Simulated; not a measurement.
# N_F (−2) in a 72-atom cell of MgF2 (P4_2/mnm), part 2 of 2

How does the lattice of MgF2 (P4_2/mnm) respond to N_F at charge −2, and which states lie at the filling edge? The model is a cell of 72 host atoms with 1 F taken out and 1 N put in.

Plane-wave PAW DFT, PBEsol; relaxation and single points of a defect supercell at fixed charge in a uniform background.

So far: Starting point; Geometry, PBEsol.

## (2) Geometry, PBEsol (continued)

Level of this step: plane-wave PAW DFT, PBEsol; relaxation of all atoms of a defect supercell at fixed charge in a uniform background; PAW set soft_1.

Step by step:

| step | energy less that of the first step (eV) | largest force component (eV/Å) |
| --- | --- | --- |
| 1 | 0.0000 | 2.2302 |
| 2 | -1.6181 | 1.6935 |
| 3 | -2.9012 | 0.5960 |
| 4 | -3.0745 | 0.2423 |
| 5 | -3.0844 | 0.0287 |
| 6 | -3.0846 | 0.0061 |
| 7 | -3.0847 | 0.0038 |
| 8 | -3.0847 | 0.0039 |
| 9 | -3.0849 | 0.0203 |
| 10 | -3.0853 | 0.0383 |
| 11 | -3.0870 | 0.0706 |
| 12 | -3.0972 | 0.1464 |
| 13 | -3.1387 | 0.3364 |
| 14 | -3.2724 | 0.6130 |
| 15 | -3.4733 | 0.4146 |
| 16 | -3.5580 | 1.0601 |
| 17 | -3.6643 | 0.3216 |
| 18 | -3.6782 | 0.0914 |
| 19 | -3.6808 | 0.0100 |
| 20 | -3.6808 | 0.0100 |

The atoms that moved most (Å, from the sites as typed, ahead of the random displacement, the mean shift of all atoms taken out):

| atom | dx | dy | dz | length |
| --- | --- | --- | --- | --- |
| Mg7 | 0.386 | 0.927 | 0.000 | 1.004 |
| N28 | -0.313 | -0.408 | 0.000 | 0.514 |
| F15 | 0.235 | -0.195 | 0.260 | 0.401 |
| F9 | 0.236 | -0.195 | -0.260 | 0.401 |
| F35 | -0.217 | 0.118 | 0.109 | 0.270 |
| F29 | -0.217 | 0.118 | -0.109 | 0.270 |
| F48 | 0.207 | -0.013 | 0.000 | 0.208 |
| Mg25 | 0.043 | -0.185 | 0.000 | 0.190 |

The largest force component ends at 0.0100 eV/Å, within the tolerance of 0.02 eV/Å. The energy fell by 3.68 eV, counted from the randomly displaced start.

Neighbours of N28 at the end:

| atom | distance (Å) |
| --- | --- |
| Mg25 | 1.941 |
| Mg62 | 1.961 |
| Mg68 | 1.961 |
| Mg7 | 2.025 |
| F48 | 2.745 |
| F9 | 2.766 |
| F15 | 2.766 |
| F29 | 2.946 |
| F35 | 2.947 |
| F12 | 2.993 |

## (3) Single point

The relaxed structure is kept and the sampling changed to a 2×2×2 shifted mesh. This run also reports how far each state near the gap is spread.

The sampling is now a 2×2×2 shifted mesh.

Input file qm2.point/input.yaml:

```yaml
crystal:
  checkpoint: "../qm2.relax.run"
  host: checkpoint
total_charge: -2
basis:
  ecutwfc: 420
  xc_grid: 2
hamiltonian:
  xc: pbesol
  pseudopotentials: { kind: paw, paw: { folder: soft_1 }, xc_functional: pbe }
kpoints:
  mp_grid: { grid: [2, 2, 2], shift: [0.5, 0.5, 0.5] }
scf:
  occupations: { method: fermi_dirac, width: 0.01 }
  max_iter: 60
output:
  forces: true
  eigenvalues: true
  charged_corrections:
    epsilon: [2.03, 2.03, 2.06]
    static_epsilon: [5.73, 5.73, 4.84]
    defect_position: [0.401731, 0.598269, 0.5]
  eigenstates: { localisation: true }
  populations: true
checkpoint:
  read: "../qm2.relax.run"
  write: "../qm2.point.run"
  compress: false
  write_wavefunctions: false
  write_every: 100000
```

Run with:

```console
$ dft run input.yaml --threads 4 --pin off --max-ram 15073MiB --backend cpu --events-out ev --progress --plain --runs-dir out
```

Numbers of over 12 decimals in the logs are rounded to 6 here.

Output:

```text
[...]
crystal.checkpoint: the structure is that of <dir>, a `relax` run, at its step 20: its result, under pbesol at a charge of -2 e; 72 atoms read, 0 with a starting moment; crystal.structure_sha256 for this input is
[...]
Crystal: 72 atoms, lattice volume = 791.292 Å³
Basis set: ecut = 420 eV, 15483 PW (Γ), exchange–correlation on 128×128×128 points (8 copies of the dense FFT grid, shifted against one another)
Bands: 360, of which v1, the nominal top of the filled ones, is band 288 counted from 1 (287 counted from 0)
Symmetry: 1 space group operations
[...]
k-points: 4 of 8 (time reversal used)
[...]
SCF iter   4: F=-83989.466559 eV  HF=-83989.466559 eV  |F-HF|=5.82e-11  |Δ(HF+E_count)|=   1.36e-7  Δρ=1.60e-6  dr2=1.38e-8  ethr=1.74e-11  ⟨swp⟩=6.5  Hψ=6699  notcnv=0
SCF 1 converged in 4 iterations: F = -83989.466559 eV  dr2 = 1.38e-8
[...]
SCF converged after 4 iterations
Free energy (F): -83989.466559 eV
[...]
Internal energy: -83989.466559 eV  (E = F + TS)
E sigma→0 (E₀):  -83989.466559 eV
Fermi energy:    8.243447 eV
[...]
--- Forces (eV/Å), atoms counted from 1 ---
  atom   1  Mg    -0.00345747    -0.00432655    -0.00048314
  atom   2  Mg    -0.00171179     0.00041989    -0.00003467
  [... 4 atoms left out ...]
  atom   7  Mg     0.00043422     0.00055180    -0.00178395
  [... 17 atoms left out ...]
  atom  25  Mg    -0.00256439     0.00004584     0.00048999
  [... 1 atom left out ...]
  atom  27  F      0.00177129    -0.00253954     0.00179868
  atom  28  N     -0.00866435     0.00437235     0.00280789
  [... 4 atoms left out ...]
  atom  33  F      0.00158932    -0.00152979    -0.00182161
  [... 14 atoms left out ...]
  atom  48  F     -0.00615079     0.00366981    -0.00031811
  [... 13 atoms left out ...]
  atom  62  Mg     0.00349811    -0.00471087    -0.00679270
  [... 2 atoms left out ...]
  atom  65  F     -0.00156540    -0.00101724    -0.00001084
  [... 2 atoms left out ...]
  atom  68  Mg     0.00410140    -0.00201711     0.00651780
  [... 2 atoms left out ...]
  atom  71  F     -0.00091795    -0.00002796     0.00069274
  [... 1 atom left out ...]
  max |Σ_I F_I| component: 6.38e-5 eV/Å
[...]
F Makov-Payne    = n/a  (the rows are of the electrons' constant alone; dft place-levels tells what screens the charge)
[...]
--- Band table (eV) ---
[...]
[... further k-points left out ...]
--- Löwdin populations: 72 sites ---
  site symbol       q [e]
     0     Mg      8.3502
     1     Mg      8.3496
  [... 4 atoms left out ...]
     6     Mg      8.4252
  [... 17 atoms left out ...]
    24     Mg      8.4373
  [... 1 atom left out ...]
    26      F      7.7787
    27      N      6.9137
  [... 4 atoms left out ...]
    32      F      7.7787
  [... 14 atoms left out ...]
    47      F      7.7818
  [... 13 atoms left out ...]
    61     Mg      8.4329
  [... 2 atoms left out ...]
    64      F      7.7796
  [... 2 atoms left out ...]
    67     Mg      8.4329
  [... 2 atoms left out ...]
    70      F      7.7796
  [... 1 atom left out ...]
  spilling = 0.004671 (of n_electrons = 576.000000)
```

It took 76 s on 4 threads of Arm Neoverse V1, shared host; peak memory 4.9 GiB.

In the SCF lines HF is the Harris–Foulkes energy and dr2 the Hartree energy of the density residual, in eV; the loop may stop once dr2 is under the threshold and the program's other checks hold. Hψ counts applications of the Hamiltonian.

Under PBEsol at a 2×2×2 shifted mesh the largest force component on this structure is 0.01 eV/Å.

States next to the filling edge at the first k-point, on the run's own zero (eigenstates.tsv). The participation number counts the atoms that a state is spread over, of 72; bands count from 0.

| spin | band | energy (eV) | occupation | participation | largest share on | share |
| --- | --- | --- | --- | --- | --- | --- |
| both | 282 | 2.108 | 2.00 | 6.4 | F10 | 0.29 |
| both | 283 | 2.217 | 2.00 | 3.2 | F11 | 0.40 |
| both | 284 | 2.352 | 2.00 | 5.0 | F17 | 0.26 |
| both | 285 | 6.407 | 2.00 | 2.1 | N28 | 0.68 |
| both | 286 | 6.768 | 2.00 | 2.0 | N28 | 0.70 |
| both | 287 | 6.799 | 2.00 | 2.0 | N28 | 0.71 |
| both | 288 | 9.690 | 0.00 | 69.5 | F57 | 0.02 |
| both | 289 | 10.864 | 0.00 | 56.8 | F72 | 0.03 |
| both | 290 | 10.970 | 0.00 | 55.9 | Mg7 | 0.03 |
| both | 291 | 11.016 | 0.00 | 61.3 | F69 | 0.03 |
| both | 292 | 11.910 | 0.00 | 52.9 | F18 | 0.04 |

Under PBEsol at the first k-point of a 2×2×2 shifted mesh, the highest filled state is spread over 2 of 72 atoms, and the lowest empty one, 2.89 eV above it, is spread over 69 of 72 atoms.

Löwdin populations of the atoms near the centre, and their excess over far atoms of the same element, which can also hold differences between inequivalent host sites (the log counts sites from 0):

| atom | distance from the centre (Å) | electrons | excess |
| --- | --- | --- | --- |
| N28 | 0.52 | 6.914 | - |
| Mg25 | 1.83 | 8.437 | 0.088 |
| Mg68 | 1.92 | 8.433 | 0.084 |
| Mg62 | 1.93 | 8.433 | 0.083 |
| Mg7 | 2.52 | 8.425 | 0.076 |
| F48 | 2.74 | 7.782 | 0.001 |
| F33 | 2.86 | 7.779 | -0.002 |
| F27 | 2.86 | 7.779 | -0.002 |

From the caveats of place-levels on the PBEsol run of this state at a 2×2×2 shifted mesh, each cut to its opening words:

- charge −2: it parts from the run at its places by a charge that spreads by about 1.7 Å along one vector (1.6 Å or more is wide), by its potential at epsilon [2.03, 2.03, [...]
- charge −2: its alignment with the host at atomic sites is doubtful: the mean over the far sites moves by +0.1258 eV from their farther parts to their nearer, more than [...]
- charge −2: the far atoms show a dipole or second moment of the defect's charge, for which the correction takes or leaves out 0.199 eV: further moments aren't read, and [...]
- charge −2: its displacements don't fall off away from the defect: farther atoms stand 0.061 Å off the host's places

## (4) Outcome

| Item | Value |
| --- | --- |
| charge | −2 |
| total moment | none, the run has no spin polarisation |
| energy gained in the first finished relaxation of this state as set up | 3.68 eV, from the randomly displaced start |
| largest displacement from the ideal sites | 1.00 Å |
| neighbours of N28 | Mg 1.94, Mg 1.96, Mg 1.96, Mg 2.03, F 2.74, F 2.77, F 2.77 Å |
| move of N28 off its site | 0.51 Å |
| highest filled state at the first k-point | spread over 2 of 72 atoms |
| lowest empty state at the first k-point | 2.89 eV above it, spread over 69 of 72 atoms |

**Reading.** At charge −2 the cell relaxes by 3.68 eV from its start (a figure that depends in part on that start) in its first finished relaxation; after the last one (PBEsol) atoms stand up to 1.00 Å from the ideal sites; at the first k-point the highest filled state is spread over 2 of 72 atoms and the lowest empty one lies 2.89 eV above it. place-levels (PBEsol) holds charge −2 at 0 μB, and puts (−1/−2) at 6.02 eV above the valence top, with a gap of 6.89 eV. The energy fell by 3.681 eV from the randomly displaced start; against the sites as typed, Mg7 ends farthest off, by 1.00 Å, once the mean shift is taken out. Against a neutral run at the same places, place-levels reads the difference in charge as wide (1.68 Å where it is widest against the cell, wide from 1.61 Å); the carrier so read can be that of either run. Limits: PBEsol makes the gap too small and tends to spread out bound carriers.

[Logs are printed without paths, hosts, clocks, repeated set-up lines and the standing remarks that a program may print on its own settings, such as how far it seeks lower states.]

[Hosts, paths, dates, database ids (printed as entryN), source tags and the programs' standing remarks are cut or masked in the printed files.]

[A defect's name tells the site on which it was built; relaxed atoms can leave that site.]

[For some hosts the program warned that the k-mesh of the response run may be too coarse for force constants and the static dielectric constant; such warnings are not shown here.]
